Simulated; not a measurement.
## AlN (P6_3mc): O_N, q = −1

Aim: the structure, spin and electronic states of O_N in AlN (P6_3mc) with charge −1. The model is a cell of 72 host atoms with 1 N taken out and 1 O put in.

Method: plane-wave PAW DFT, r2SCAN and HSE06; relaxation and single points of a defect supercell at fixed charge in a uniform background.

Most raw output is cut from this account.

## Step 1: The starting structure

The cell holds 72 atoms: 36 Al, 35 N and 1 O. Its edges and angles: a = 9.320 Å, b = 9.320 Å, c = 9.956 Å, α = 90.0°, β = 90.0°, γ = 120.0°. It derives from AlN (space group P6_3mc). Nearest the centre at fractional (0.556, 0.444, 0.440): O35 at 0.00 Å, Al26 at 1.89 Å, Al58 at 1.89 Å, Al34 at 1.89 Å, Al33 at 1.90 Å, N28 at 3.07 Å, N32 at 3.07 Å, N60 at 3.07 Å. The cell carries charge −1.

As a file:

Known beforehand: the electronic dielectric constant, (4.49, 4.49, 4.72), and the static one, (8.15, 8.15, 9.65), computed on the host (DFPT, PBEsol, on the r2SCAN cell), and a cell off the functional's own equilibrium shifts the ionic part.

The cell's shortest repeat is 9.3 Å.

## Step 2: Relaxation, r2SCAN

Each atom starts 0.05 Å or so off its site in a random direction: a symmetric start keeps its symmetry, and would miss off-centre moves and Jahn–Teller distortions. Forces are taken at one point at (¼, ¼, ¼). The cell holds 1 electron more than the neutral one, with a uniform background that keeps it neutral on the whole.

The input, qm1.relax/input.yaml:

```yaml
crystal:
  lattice:
    - [3.10652185, 3.0e-08, 0.0]
    - [-1.55326095, 2.69032682, 0.0]
    - [0.0, 0.0, 4.97823886]
  atoms:
    - { symbol: Al, position: [0.666667, 0.333333, 0.499203] }
    - { symbol: Al, position: [0.333333, 0.666667, 0.999203] }
    - { symbol: "N", position: [0.666667, 0.333333, 0.880797] }
    - { symbol: "N", position: [0.333333, 0.666667, 0.380797] }
  supercell: [3, 3, 2]
  defects: [{ substitution: { at: 34, symbol: O } }]
total_charge: -1
basis:
  ecutwfc: 500
  xc_grid: 2
hamiltonian:
  xc: r2scan
  pseudopotentials: { kind: paw, paw: { folder: soft_1 } }
kpoints:
  mp_grid: { grid: [1, 1, 1], shift: [0.25, 0.25, 0.25] }
scf:
  occupations: { method: fixed }
  max_iter: 100
output:
  forces: true
  charged_corrections:
    epsilon: [4.49, 4.49, 4.72]
    static_epsilon: [8.15, 8.15, 9.65]
    defect_position: [0.555556, 0.444444, 0.440398]
relax:
  f_tol: 0.02
  max_steps: 60
  random_displacement: { amplitude: 0.05, seed: 2517 }
checkpoint:
  write: "../qm1.relax.run"
  compress: false
  write_wavefunctions: true
  write_every: 100000
```

Command:

```sh
> dft run input.yaml --threads 8 --pin off --max-ram 18841MiB --backend cpu --events-out ev --progress --plain --runs-dir out
```

Elapsed: 1.7 min, on 8 threads of Arm Neoverse V1, shared host; peak memory 1.7 GiB.

The steps of the relaxation:

| step | energy less that of the first step (eV) | largest force component (eV/Å) |
| --- | --- | --- |
| 1 | 0.0000 | 2.2323 |
| 2 | -1.4353 | 1.2877 |
| 3 | -2.5603 | 2.4667 |
| 4 | -3.0087 | 1.8121 |
| 5 | -3.3407 | 0.6662 |
| 6 | -3.3538 | 1.3297 |
| 7 | -3.5453 | 0.5389 |
| 8 | -3.6790 | 0.3044 |
| 9 | -3.6938 | 0.6932 |
| 10 | -3.5293 | 1.0135 |
| 11 | -3.7236 | 0.5584 |
| 12 | -3.7550 | 0.1486 |
| 13 | -3.7565 | 0.0807 |
| 14 | -3.7569 | 0.0191 |
| 15 | -3.7569 | 0.0192 |

Relaxation step 10 was tried and not accepted.

The atoms that moved most (Å, from the sites as typed, ahead of the random displacement, the mean shift of all atoms taken out):

| atom | dx | dy | dz | length |
| --- | --- | --- | --- | --- |
| O35 | -0.619 | -0.362 | -0.505 | 0.877 |
| Al33 | -0.080 | -0.048 | -0.234 | 0.252 |
| N64 | 0.138 | 0.077 | 0.193 | 0.249 |
| Al58 | -0.031 | -0.011 | 0.193 | 0.196 |
| Al37 | 0.064 | 0.039 | -0.132 | 0.152 |
| N28 | 0.017 | -0.067 | -0.107 | 0.127 |
| N36 | -0.044 | 0.043 | -0.107 | 0.124 |
| Al34 | 0.101 | -0.045 | 0.002 | 0.111 |

The largest force component ends at 0.0192 eV/Å, within the tolerance of 0.02 eV/Å. The energy fell by 3.76 eV, counted from the randomly displaced start.

Neighbours of O35 at the end:

| atom | distance (Å) |
| --- | --- |
| Al33 | 1.744 |
| Al26 | 1.834 |
| Al34 | 1.836 |
| N3 | 2.600 |
| N11 | 2.602 |
| N28 | 2.649 |
| N36 | 2.651 |
| Al58 | 2.793 |
| Al1 | 2.837 |
| Al9 | 2.839 |

## Step 3: Relaxing the atoms, HSE06

A change of functional changes the forces, most of all where a carrier localises, so the structure is relaxed again under HSE06.

The input, qm1.hrelax/input.yaml:

```yaml
crystal:
  checkpoint: "../qm1.relax.run"
  host: checkpoint
total_charge: -1
basis:
  ecutwfc: 420
  xc_grid: 2
hamiltonian:
  xc: hse06
  pseudopotentials: { kind: paw, paw: { folder: soft_1 } }
kpoints:
  mp_grid: { grid: [1, 1, 1], shift: [0.25, 0.25, 0.25] }
scf:
  occupations: { method: fixed }
  max_iter: 100
output:
  forces: true
  charged_corrections:
    epsilon: [4.49, 4.49, 4.72]
    static_epsilon: [8.15, 8.15, 9.65]
    defect_position: [0.555556, 0.444444, 0.440398]
relax:
  f_tol: 0.03
  max_steps: 40
  escape_saddle: false
checkpoint:
  write: "../qm1.hrelax.run"
  compress: false
  write_wavefunctions: true
  write_every: 100000
```

Wall time 3.3 min (8 threads); peak memory 1.9 GiB.

The steps of the relaxation:

| step | energy less that of the first step (eV) | largest force component (eV/Å) |
| --- | --- | --- |
| 1 | 0.0000 | 0.0920 |
| 2 | -0.0010 | 0.0420 |
| 3 | -0.0016 | 0.0223 |

The largest force component ends at 0.0223 eV/Å, within the tolerance of 0.03 eV/Å. The energy fell by 0.00 eV.

Neighbours of O35 at the end:

| atom | distance (Å) |
| --- | --- |
| Al33 | 1.745 |
| Al26 | 1.833 |
| Al34 | 1.835 |
| N3 | 2.596 |
| N11 | 2.598 |
| N28 | 2.649 |
| N36 | 2.651 |
| Al58 | 2.795 |
| Al1 | 2.832 |
| Al9 | 2.834 |

## Step 4: Single point on the relaxed structure

This run also reports how far each state near the gap is spread.

The input, qm1.hyb/input.yaml:

```yaml
crystal:
  checkpoint: "../qm1.hrelax.run"
  host: checkpoint
total_charge: -1
basis:
  ecutwfc: 420
  xc_grid: 2
hamiltonian:
  xc: hse06
  pseudopotentials: { kind: paw, paw: { folder: soft_1 } }
kpoints:
  mp_grid: { grid: [1, 1, 1], shift: [0.25, 0.25, 0.25] }
scf:
  occupations: { method: fixed }
  max_iter: 100
output:
  forces: true
  charged_corrections:
    epsilon: [4.49, 4.49, 4.72]
    static_epsilon: [8.15, 8.15, 9.65]
    defect_position: [0.555556, 0.444444, 0.440398]
  eigenvalues: true
  eigenstates: { localisation: true }
  populations: true
checkpoint:
  read: "../qm1.hrelax.run"
  write: "../qm1.hyb.run"
  compress: false
  write_wavefunctions: false
  write_every: 100000
```

It took 57 s on 8 threads; peak memory 2 GiB; 6.9 min of CPU time.

States next to the filling edge at the first k-point, on the run's own zero (eigenstates.tsv). The participation number counts the atoms that a state is spread over, of 72; bands count from 0.

| spin | band | energy (eV) | occupation | participation | largest share on | share |
| --- | --- | --- | --- | --- | --- | --- |
| both | 139 | 5.664 | 2.00 | 31.5 | N3 | 0.10 |
| both | 140 | 5.806 | 2.00 | 39.4 | N11 | 0.06 |
| both | 141 | 5.867 | 2.00 | 41.5 | N11 | 0.04 |
| both | 142 | 5.930 | 2.00 | 33.9 | N3 | 0.06 |
| both | 143 | 6.016 | 2.00 | 30.6 | N39 | 0.10 |
| both | 144 | 9.644 | 2.00 | 8.3 | Al58 | 0.27 |
| both | 145 | 12.457 | 0.00 | 18.1 | Al58 | 0.15 |
| both | 146 | 12.895 | 0.00 | 58.7 | Al58 | 0.04 |
| both | 147 | 12.928 | 0.00 | 56.5 | Al58 | 0.04 |
| both | 148 | 12.995 | 0.00 | 61.0 | Al26 | 0.04 |
| both | 149 | 13.122 | 0.00 | 62.3 | Al50 | 0.03 |

Under HSE06 at one point at (¼, ¼, ¼), the highest filled state is spread over 8 of 72 atoms, and the lowest empty one, 2.81 eV above it, is spread over 18 of 72 atoms.

Löwdin populations of the atoms near the centre, and their excess over far atoms of the same element, which can also hold differences between inequivalent host sites (the log counts sites from 0):

| atom | distance from the centre (Å) | electrons | excess |
| --- | --- | --- | --- |
| O35 | 0.89 | 6.864 | - |
| Al34 | 1.79 | 1.961 | 0.068 |
| Al26 | 1.80 | 1.958 | 0.064 |
| Al58 | 1.92 | 2.320 | 0.427 |
| Al33 | 2.14 | 1.842 | -0.051 |
| Al37 | 2.95 | 1.989 | 0.096 |
| N60 | 3.05 | 6.046 | -0.008 |
| N27 | 3.07 | 6.042 | -0.013 |

## Step 5: Results

| Property | Result |
| --- | --- |
| charge | −1 |
| total moment | none, the run has no spin polarisation |
| energy gained in the first finished relaxation of this state as set up | 3.76 eV, from the randomly displaced start |
| largest displacement from the ideal sites (HSE06) | 0.89 Å, counted against the far atoms |
| neighbours of O35 (HSE06) | Al 1.75, Al 1.83, Al 1.84, N 2.60, N 2.60, N 2.65, N 2.65 Å |
| move of O35 off its site | 0.89 Å |
| highest filled state at the first k-point | spread over 8 of 72 atoms |
| lowest empty state at the first k-point | 2.81 eV above it, spread over 18 of 72 atoms |

What this shows: At charge −1 the cell relaxes by 3.76 eV from its start (a figure that depends in part on that start) in its first finished relaxation; after the last one (HSE06) atoms stand up to 0.89 Å from the ideal sites; at the first k-point the highest filled state is spread over 8 of 72 atoms and the lowest empty one lies 2.81 eV above it. The energy fell by 3.757 eV from the randomly displaced start; against the sites as typed, O35 ends farthest off, by 0.88 Å, once the mean shift is taken out. O35 ends 0.88 Å from where it was put, so the defect's name tells the start alone. Under HSE06, first to last step the energy falls by 0.002 eV; the largest move, 0.009 Å, is that of Al37. Keep in mind: one k-point off the zone centre stands for the whole zone.

[Logs are printed without paths, hosts, clocks, repeated set-up lines and the standing remarks that a program may print on its own settings, such as how far it seeks lower states.]

[Hosts, paths, dates, database ids (printed as entryN), source tags and the programs' standing remarks are cut or masked in the printed files.]

[A defect's name tells the site on which it was built; relaxed atoms can leave that site.]

[For some hosts the program warned that the k-mesh of the response run may be too coarse for force constants and the static dielectric constant; such warnings are not shown here.]
